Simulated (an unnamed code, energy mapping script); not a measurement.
# CrI2 monolayer: J from the energies of magnetic orders (strain in the xy plane -4 %), part 2 of 3

Aim: the exchange couplings of CrI2 monolayer from the energies of a few collinear orders, and the ordering temperature that they give.

LDA with U = 2.45 eV on Cr d, ortho-atomic projectors; plane waves, U on orthogonalised atomic orbitals unless named otherwise, collinear spin, no spin–orbit coupling.

So far. Step 4 (Compensated +− start in cell A (6 atoms)): The run ends antiferromagnetic, 11.37 meV a magnetic atom below the parallel order of its cell. Step 5 (Order 3: parallel, cell B of 6 atoms): The run ends ferromagnetic. For each magnetic atom its energy differs from the parallel run of the first cell by 0.01 meV, an error that one common reference would have brought in.

## 6. Compensated +− start in cell B (6 atoms)

This order reverses 0 of the 2 neighbours at 3.79 Å, 4 of the 4 neighbours at 4.23 Å and 4 of the 4 neighbours at 6.83 Å, counted for an average magnetic atom.

Input file input.yaml:

```yaml
crystal:
  lattice:
    - [8.4528900922, 1.114e-07, 0.0]
    - [-1.6984943261, 3.3870787574, 0.0]
    - [0.0, 0.0, 18.26583]
  atoms:
    - { symbol: Cr, position: [0.0, 0.0, 0.5], spin: 3.0 }
    - { symbol: Cr, position: [0.5, 0.0, 0.5], spin: -3.0 }
    - { symbol: I, position: [0.125138, 0.625138, 0.410603] }
    - { symbol: I, position: [0.625138, 0.625138, 0.410603] }
    - { symbol: I, position: [0.374862, 0.374862, 0.589397] }
    - { symbol: I, position: [0.874862, 0.374862, 0.589397] }
magnetization:
  spin_polarized: true
kpoints:
  mp_grid: { grid: [4, 8, 1] }
hamiltonian:
  xc: lda
  hubbard:
    sites:
      - { species: Cr, l: d, u_eff: 2.45 }
      - { site: 0, l: d, u_eff: 2.45, starting_ns: [{ spin: up, occupation_matrix: cr1_major }, { spin: down, occupation_matrix: cr1_minor }] }
      - { site: 1, l: d, u_eff: 2.45, starting_ns: [{ spin: up, occupation_matrix: cr1_minor }, { spin: down, occupation_matrix: cr1_major }] }
    projectors: ortho-atomic
    occupation_matrices:
      cr1_major:
        matrix:
          - [0.993, -0.002, -0.001, 0.0, 0.001]
          - [-0.002, 0.907, 0.161, -0.08, 0.066]
          - [-0.001, 0.161, 0.667, 0.167, -0.122]
          - [0.0, -0.08, 0.167, 0.909, 0.06]
          - [0.001, 0.066, -0.122, 0.06, 0.945]
      cr1_minor:
        matrix:
          - [0.044, 0.008, 0.004, 0.002, 0.002]
          - [0.008, 0.084, -0.044, 0.02, -0.031]
          - [0.004, -0.044, 0.149, -0.058, 0.036]
          - [0.002, 0.02, -0.058, 0.074, -0.011]
          - [0.002, -0.031, 0.036, -0.011, 0.068]
scf:
  occupations: { method: fermi_dirac, width: 0.03 }
output:
  eigenvalues: true
```

The run is started by

```bash
$ dft run input.yaml --threads 4 --pin off --max-ram 8192MiB --backend cpu --events-out ev --progress --plain --runs-dir out
```

Numbers of over 12 decimals in the logs are rounded to 6 here.

What it wrote:

```text
[...]
Crystal: 6 atoms, lattice volume = 522.962 Å³
Basis set: ecut = 420 eV, 10237 PW (Γ)
Bands: 62, of which v1, the nominal top of the filled ones, is band 48 counted from 1 (47 counted from 0)
Symmetry: 2 space group operations
k-points: 18 of 32
[...]
Starting moments: Σ|m| = 6 μB on 2 of 6 sites
[...]
k-point 1 ↑: bands = [... 44 lower, -2.1454, -1.9132, -1.6448, -1.1736, 0.3748, 1.8976, 2.4502, 2.7184, ... 10 higher]
  k-point 2 ↑: bands = [... 44 lower, -2.1889, -2.0176, -1.8058, -1.2401, 0.1731, 2.3461, 2.3734, 2.5520, ... 10 higher]
  k-point 17 ↓: bands = [... 44 lower, -2.6924, -2.6094, -1.6161, -1.3296, 0.6955, 2.3374, 2.6232, 2.6918, ... 10 higher]
Occupation matrices written to <dir>
[key lines of the parts left out:]
SCF converged after 13 iterations
Magnetization: 0.0000 μB (48.0000 up, 48.0000 down)
Free energy (F): -36067.960818 eV
Fermi energy:    -0.485190 eV
```

Run time: 16 s. Hardware: 4 threads of Arm Neoverse V2, shared host; peak memory 1.6 GiB; 60 s of CPU time.

The run ends antiferromagnetic, 11.43 meV a magnetic atom below the parallel order of its cell.

## 7. Parallel start in cell C (9 atoms)

The parallel order again, as the reference for this cell.

Input file input.yaml:

```yaml
crystal:
  lattice:
    - [4.2264450461, 5.57e-08, 0.0]
    - [-5.0954829782, 10.1612362723, 0.0]
    - [0.0, 0.0, 18.26583]
  atoms:
    - { symbol: Cr, position: [0.0, 0.0, 0.5], spin: 3.0 }
    - { symbol: Cr, position: [0.0, 0.333333333, 0.5], spin: 3.0 }
    - { symbol: Cr, position: [0.0, 0.666666667, 0.5], spin: 3.0 }
    - { symbol: I, position: [0.250276, 0.208379333, 0.410603] }
    - { symbol: I, position: [0.250276, 0.541712667, 0.410603] }
    - { symbol: I, position: [0.250276, 0.875046, 0.410603] }
    - { symbol: I, position: [0.749724, 0.124954, 0.589397] }
    - { symbol: I, position: [0.749724, 0.458287333, 0.589397] }
    - { symbol: I, position: [0.749724, 0.791620667, 0.589397] }
magnetization:
  spin_polarized: true
kpoints:
  mp_grid: { grid: [7, 3, 1] }
hamiltonian:
  xc: lda
  hubbard:
    sites:
      - { species: Cr, l: d, u_eff: 2.45 }
      - { site: 0, l: d, u_eff: 2.45, starting_ns: [{ spin: up, occupation_matrix: cr1_major }, { spin: down, occupation_matrix: cr1_minor }] }
      - { site: 1, l: d, u_eff: 2.45, starting_ns: [{ spin: up, occupation_matrix: cr1_major }, { spin: down, occupation_matrix: cr1_minor }] }
      - { site: 2, l: d, u_eff: 2.45, starting_ns: [{ spin: up, occupation_matrix: cr1_major }, { spin: down, occupation_matrix: cr1_minor }] }
    projectors: ortho-atomic
    occupation_matrices:
      cr1_major:
        matrix:
          - [0.993, -0.002, -0.001, 0.0, 0.001]
          - [-0.002, 0.907, 0.161, -0.08, 0.066]
          - [-0.001, 0.161, 0.667, 0.167, -0.122]
          - [0.0, -0.08, 0.167, 0.909, 0.06]
          - [0.001, 0.066, -0.122, 0.06, 0.945]
      cr1_minor:
        matrix:
          - [0.044, 0.008, 0.004, 0.002, 0.002]
          - [0.008, 0.084, -0.044, 0.02, -0.031]
          - [0.004, -0.044, 0.149, -0.058, 0.036]
          - [0.002, 0.02, -0.058, 0.074, -0.011]
          - [0.002, -0.031, 0.036, -0.011, 0.068]
scf:
  occupations: { method: fermi_dirac, width: 0.03 }
output:
  eigenvalues: true
```

What it wrote:

```text
[...]
Crystal: 9 atoms, lattice volume = 784.443 Å³
Basis set: ecut = 420 eV, 15249 PW (Γ)
Bands: 92, of which v1, the nominal top of the filled ones, is band 72 counted from 1 (71 counted from 0)
Symmetry: 6 space group operations
[...]
k-points: 11 of 21
[...]
Starting moments: Σ|m| = 9 μB on 3 of 9 sites
[...]
k-point 1 ↑: bands = [... 68 lower, -2.5600, -2.5382, -2.2741, -2.0735, -1.9209, -1.6974, -1.6104, -1.0611, ... 16 higher]
  k-point 2 ↑: bands = [... 68 lower, -2.4594, -2.3039, -2.2471, -2.2286, -1.8324, -1.6292, -1.5082, -1.2588, ... 16 higher]
  k-point 10 ↓: bands = [... 68 lower, 2.1968, 2.3536, 2.4751, 2.5870, 2.7752, 2.8211, 2.8800, 2.9479, ... 16 higher]
Occupation matrices written to <dir>
[key lines of the parts left out:]
SCF converged after 14 iterations
Magnetization: 12.0000 μB (78.0000 up, 66.0000 down)
Free energy (F): -54101.907056 eV
Fermi energy:    -0.305362 eV
```

It took 50 s on 4 threads; peak memory 2.5 GiB; 3.2 min of CPU time.

The run ends ferromagnetic. For each magnetic atom its energy differs from the parallel run of the first cell by -0.04 meV, an error that one common reference would have brought in.

## 8. Order 6: uncompensated ++−, cell C of 9 atoms

This order reverses 1.33 of the 2 neighbours at 3.79 Å, 1.33 of the 4 neighbours at 4.23 Å and 2.67 of the 4 neighbours at 6.83 Å, counted for an average magnetic atom.

Changes to input.yaml since step 7:

```diff
@@ -8,3 +8,3 @@
     - { symbol: Cr, position: [0.0, 0.333333333, 0.5], spin: 3.0 }
-    - { symbol: Cr, position: [0.0, 0.666666667, 0.5], spin: 3.0 }
+    - { symbol: Cr, position: [0.0, 0.666666667, 0.5], spin: -3.0 }
     - { symbol: I, position: [0.250276, 0.208379333, 0.410603] }
@@ -26,3 +26,3 @@
       - { site: 1, l: d, u_eff: 2.45, starting_ns: [{ spin: up, occupation_matrix: cr1_major }, { spin: down, occupation_matrix: cr1_minor }] }
-      - { site: 2, l: d, u_eff: 2.45, starting_ns: [{ spin: up, occupation_matrix: cr1_major }, { spin: down, occupation_matrix: cr1_minor }] }
+      - { site: 2, l: d, u_eff: 2.45, starting_ns: [{ spin: up, occupation_matrix: cr1_minor }, { spin: down, occupation_matrix: cr1_major }] }
     projectors: ortho-atomic
```

What it wrote:

```text
[...]
Crystal: 9 atoms, lattice volume = 784.443 Å³
Basis set: ecut = 420 eV, 15249 PW (Γ)
Bands: 92, of which v1, the nominal top of the filled ones, is band 72 counted from 1 (71 counted from 0)
Symmetry: 2 space group operations
[...]
k-points: 11 of 21
[...]
Starting moments: Σ|m| = 9 μB on 3 of 9 sites
[...]
k-point 1 ↑: bands = [... 68 lower, -2.1876, -1.9395, -1.8770, -1.6234, -0.9619, -0.9427, 0.2869, 0.5501, ... 16 higher]
  k-point 2 ↑: bands = [... 68 lower, -2.2009, -1.8511, -1.7650, -1.6672, -1.2899, -1.1306, 0.3504, 0.6815, ... 16 higher]
  k-point 10 ↓: bands = [... 68 lower, -2.0282, -1.1329, 0.3656, 1.9078, 2.1567, 2.3951, 2.4393, 2.6632, ... 16 higher]
Occupation matrices written to <dir>
[key lines of the parts left out:]
SCF converged after 16 iterations
Magnetization: 4.0000 μB (74.0000 up, 70.0000 down)
Free energy (F): -54101.937223 eV
Fermi energy:    -0.353389 eV
```

It took 57 s on 4 threads; peak memory 2.5 GiB; 3.7 min of CPU time.

The run ends ferrimagnetic, 10.06 meV a magnetic atom below the parallel order of its cell.

## 9. Order 7: parallel, cell D of 9 atoms

The parallel order again, as the reference for this cell.

This run holds the same structure in another cell (a 4.226 → 12.679 Å, b 11.367 → 3.789 Å).

Input file input.yaml:

```yaml
crystal:
  lattice:
    - [12.6793351382, 1.67e-07, 0.0]
    - [-1.6984943261, 3.3870787574, 0.0]
    - [0.0, 0.0, 18.26583]
  atoms:
    - { symbol: Cr, position: [0.0, 0.0, 0.5], spin: 3.0 }
    - { symbol: Cr, position: [0.333333333, 0.0, 0.5], spin: 3.0 }
    - { symbol: Cr, position: [0.666666667, 0.0, 0.5], spin: 3.0 }
    - { symbol: I, position: [0.083425333, 0.625138, 0.410603] }
    - { symbol: I, position: [0.416758667, 0.625138, 0.410603] }
    - { symbol: I, position: [0.750092, 0.625138, 0.410603] }
    - { symbol: I, position: [0.249908, 0.374862, 0.589397] }
    - { symbol: I, position: [0.583241333, 0.374862, 0.589397] }
    - { symbol: I, position: [0.916574667, 0.374862, 0.589397] }
magnetization:
  spin_polarized: true
kpoints:
  mp_grid: { grid: [3, 9, 1] }
hamiltonian:
  xc: lda
  hubbard:
    sites:
      - { species: Cr, l: d, u_eff: 2.45 }
      - { site: 0, l: d, u_eff: 2.45, starting_ns: [{ spin: up, occupation_matrix: cr1_major }, { spin: down, occupation_matrix: cr1_minor }] }
      - { site: 1, l: d, u_eff: 2.45, starting_ns: [{ spin: up, occupation_matrix: cr1_major }, { spin: down, occupation_matrix: cr1_minor }] }
      - { site: 2, l: d, u_eff: 2.45, starting_ns: [{ spin: up, occupation_matrix: cr1_major }, { spin: down, occupation_matrix: cr1_minor }] }
    projectors: ortho-atomic
    occupation_matrices:
      cr1_major:
        matrix:
          - [0.993, -0.002, -0.001, 0.0, 0.001]
          - [-0.002, 0.907, 0.161, -0.08, 0.066]
          - [-0.001, 0.161, 0.667, 0.167, -0.122]
          - [0.0, -0.08, 0.167, 0.909, 0.06]
          - [0.001, 0.066, -0.122, 0.06, 0.945]
      cr1_minor:
        matrix:
          - [0.044, 0.008, 0.004, 0.002, 0.002]
          - [0.008, 0.084, -0.044, 0.02, -0.031]
          - [0.004, -0.044, 0.149, -0.058, 0.036]
          - [0.002, 0.02, -0.058, 0.074, -0.011]
          - [0.002, -0.031, 0.036, -0.011, 0.068]
scf:
  occupations: { method: fermi_dirac, width: 0.03 }
output:
  eigenvalues: true
```

What it wrote:

```text
[...]
Crystal: 9 atoms, lattice volume = 784.443 Å³
Basis set: ecut = 420 eV, 15319 PW (Γ)
Bands: 92, of which v1, the nominal top of the filled ones, is band 72 counted from 1 (71 counted from 0)
Symmetry: 6 space group operations
k-points: 14 of 27
[...]
Starting moments: Σ|m| = 9 μB on 3 of 9 sites
[...]
k-point 1 ↑: bands = [... 68 lower, -2.5290, -2.2286, -2.1306, -2.0600, -1.9208, -1.9151, -1.6973, -1.2389, ... 16 higher]
  k-point 2 ↑: bands = [... 68 lower, -2.3817, -2.3074, -2.1819, -2.1021, -2.0734, -1.8549, -1.6103, -1.1444, ... 16 higher]
  k-point 13 ↓: bands = [... 68 lower, 1.9608, 2.2481, 2.4749, 2.4932, 2.4980, 2.6744, 2.7368, 2.8722, ... 16 higher]
Occupation matrices written to <dir>
[key lines of the parts left out:]
SCF converged after 13 iterations
Magnetization: 12.0000 μB (78.0000 up, 66.0000 down)
Free energy (F): -54101.907078 eV
Fermi energy:    -0.308990 eV
```

Run time: 61 s. Hardware: 4 threads; peak memory 2.8 GiB.

The run ends ferromagnetic. For each magnetic atom its energy differs from the parallel run of the first cell by -0.04 meV, an error that one common reference would have brought in.

## 10. Order 8: uncompensated ++−, cell D of 9 atoms

This order reverses 0 of the 2 neighbours at 3.79 Å, 2.67 of the 4 neighbours at 4.23 Å and 2.67 of the 4 neighbours at 6.83 Å, counted for an average magnetic atom.

Changes to input.yaml since step 9:

```diff
@@ -8,3 +8,3 @@
     - { symbol: Cr, position: [0.333333333, 0.0, 0.5], spin: 3.0 }
-    - { symbol: Cr, position: [0.666666667, 0.0, 0.5], spin: 3.0 }
+    - { symbol: Cr, position: [0.666666667, 0.0, 0.5], spin: -3.0 }
     - { symbol: I, position: [0.083425333, 0.625138, 0.410603] }
@@ -26,3 +26,3 @@
       - { site: 1, l: d, u_eff: 2.45, starting_ns: [{ spin: up, occupation_matrix: cr1_major }, { spin: down, occupation_matrix: cr1_minor }] }
-      - { site: 2, l: d, u_eff: 2.45, starting_ns: [{ spin: up, occupation_matrix: cr1_major }, { spin: down, occupation_matrix: cr1_minor }] }
+      - { site: 2, l: d, u_eff: 2.45, starting_ns: [{ spin: up, occupation_matrix: cr1_minor }, { spin: down, occupation_matrix: cr1_major }] }
     projectors: ortho-atomic
```

What it wrote:

```text
[...]
Crystal: 9 atoms, lattice volume = 784.443 Å³
Basis set: ecut = 420 eV, 15319 PW (Γ)
Bands: 92, of which v1, the nominal top of the filled ones, is band 72 counted from 1 (71 counted from 0)
Symmetry: 2 space group operations
k-points: 14 of 27
[...]
Starting moments: Σ|m| = 9 μB on 3 of 9 sites
[...]
k-point 1 ↑: bands = [... 68 lower, -2.1238, -2.0236, -1.9251, -1.6761, -1.1471, -1.0439, 0.4245, 0.4619, ... 16 higher]
  k-point 2 ↑: bands = [... 68 lower, -2.1211, -2.0653, -2.0106, -1.6873, -1.1750, -1.1205, 0.1273, 0.1604, ... 16 higher]
  k-point 13 ↓: bands = [... 68 lower, -1.6369, -1.2496, 0.4324, 1.7731, 1.9049, 2.4288, 2.4844, 2.6173, ... 16 higher]
Occupation matrices written to <dir>
[key lines of the parts left out:]
SCF converged after 14 iterations
Magnetization: 4.0000 μB (74.0000 up, 70.0000 down)
Free energy (F): -54101.926576 eV
Fermi energy:    -0.442178 eV
```

The job ended after 59 s (4 threads; peak memory 2.8 GiB; 3.8 min of CPU time).

The run ends ferrimagnetic, 6.50 meV a magnetic atom below the parallel order of its cell.

## 11. Run 9 (parallel; cell E, 9 atoms)

The parallel order again, as the reference for this cell.

This run holds the same structure in another cell (a 12.679 → 6.825 Å, b 3.789 → 11.367 Å, γ 116.6 → 33.6°).

Input file input.yaml:

```yaml
crystal:
  lattice:
    - [0.8294563939, 6.7741575706, 0.0]
    - [-5.0954829782, 10.1612362723, 0.0]
    - [0.0, 0.0, 18.26583]
  atoms:
    - { symbol: Cr, position: [0.0, 0.0, 0.5], spin: 3.0 }
    - { symbol: Cr, position: [0.0, 0.333333333, 0.5], spin: 3.0 }
    - { symbol: Cr, position: [0.0, 0.666666667, 0.5], spin: 3.0 }
    - { symbol: I, position: [0.250276, 0.041528667, 0.410603] }
    - { symbol: I, position: [0.250276, 0.374862, 0.410603] }
    - { symbol: I, position: [0.250276, 0.708195333, 0.410603] }
    - { symbol: I, position: [0.749724, 0.625138, 0.589397] }
    - { symbol: I, position: [0.749724, 0.958471333, 0.589397] }
    - { symbol: I, position: [0.749724, 0.291804667, 0.589397] }
magnetization:
  spin_polarized: true
kpoints:
  mp_grid: { grid: [8, 4, 1] }
hamiltonian:
  xc: lda
  hubbard:
    sites:
      - { species: Cr, l: d, u_eff: 2.45 }
      - { site: 0, l: d, u_eff: 2.45, starting_ns: [{ spin: up, occupation_matrix: cr1_major }, { spin: down, occupation_matrix: cr1_minor }] }
      - { site: 1, l: d, u_eff: 2.45, starting_ns: [{ spin: up, occupation_matrix: cr1_major }, { spin: down, occupation_matrix: cr1_minor }] }
      - { site: 2, l: d, u_eff: 2.45, starting_ns: [{ spin: up, occupation_matrix: cr1_major }, { spin: down, occupation_matrix: cr1_minor }] }
    projectors: ortho-atomic
    occupation_matrices:
      cr1_major:
        matrix:
          - [0.993, -0.002, -0.001, 0.0, 0.001]
          - [-0.002, 0.907, 0.161, -0.08, 0.066]
          - [-0.001, 0.161, 0.667, 0.167, -0.122]
          - [0.0, -0.08, 0.167, 0.909, 0.06]
          - [0.001, 0.066, -0.122, 0.06, 0.945]
      cr1_minor:
        matrix:
          - [0.044, 0.008, 0.004, 0.002, 0.002]
          - [0.008, 0.084, -0.044, 0.02, -0.031]
          - [0.004, -0.044, 0.149, -0.058, 0.036]
          - [0.002, 0.02, -0.058, 0.074, -0.011]
          - [0.002, -0.031, 0.036, -0.011, 0.068]
scf:
  occupations: { method: fermi_dirac, width: 0.03 }
output:
  eigenvalues: true
```

What it wrote:

```text
[...]
Crystal: 9 atoms, lattice volume = 784.443 Å³
Basis set: ecut = 420 eV, 15331 PW (Γ)
Bands: 92, of which v1, the nominal top of the filled ones, is band 72 counted from 1 (71 counted from 0)
Symmetry: 6 space group operations
k-points: 18 of 32
[...]
Starting moments: Σ|m| = 9 μB on 3 of 9 sites
[...]
k-point 1 ↑: bands = [... 68 lower, -2.5080, -2.3991, -2.2779, -2.1568, -2.0808, -1.9082, -1.6155, -1.1479, ... 16 higher]
  k-point 2 ↑: bands = [... 68 lower, -2.6122, -2.6122, -2.3379, -2.0677, -2.0677, -1.8623, -1.8623, -1.2280, ... 16 higher]
  k-point 17 ↓: bands = [... 68 lower, 2.0506, 2.3815, 2.3815, 2.5321, 2.5436, 2.5436, 2.7927, 2.8941, ... 16 higher]
Occupation matrices written to <dir>
[key lines of the parts left out:]
SCF converged after 14 iterations
Magnetization: 12.0000 μB (78.0000 up, 66.0000 down)
Free energy (F): -54101.906931 eV
Fermi energy:    -0.296087 eV
```

Elapsed: 90 s, on 4 threads; peak memory 3.2 GiB.

The run ends ferromagnetic. For each magnetic atom its energy differs from the parallel run of the first cell by 0.00 meV, an error that one common reference would have brought in.

(Continued in part 3 of 3.)

[Logs and program files are shortened in this print: banners, set-up blocks, solver, clock and traceback lines can be left out without a mark of their own.]

[Logs are printed without paths, hosts, clocks, repeated set-up lines and the standing remarks that a program may print on its own settings, such as how far it seeks lower states.]

[Hosts, paths, dates, database ids (printed as entryN), source tags and the programs' standing remarks are cut or masked in the printed files.]

[Where a cell is said to come from a database of computed structures, the database is the Materials Project.]
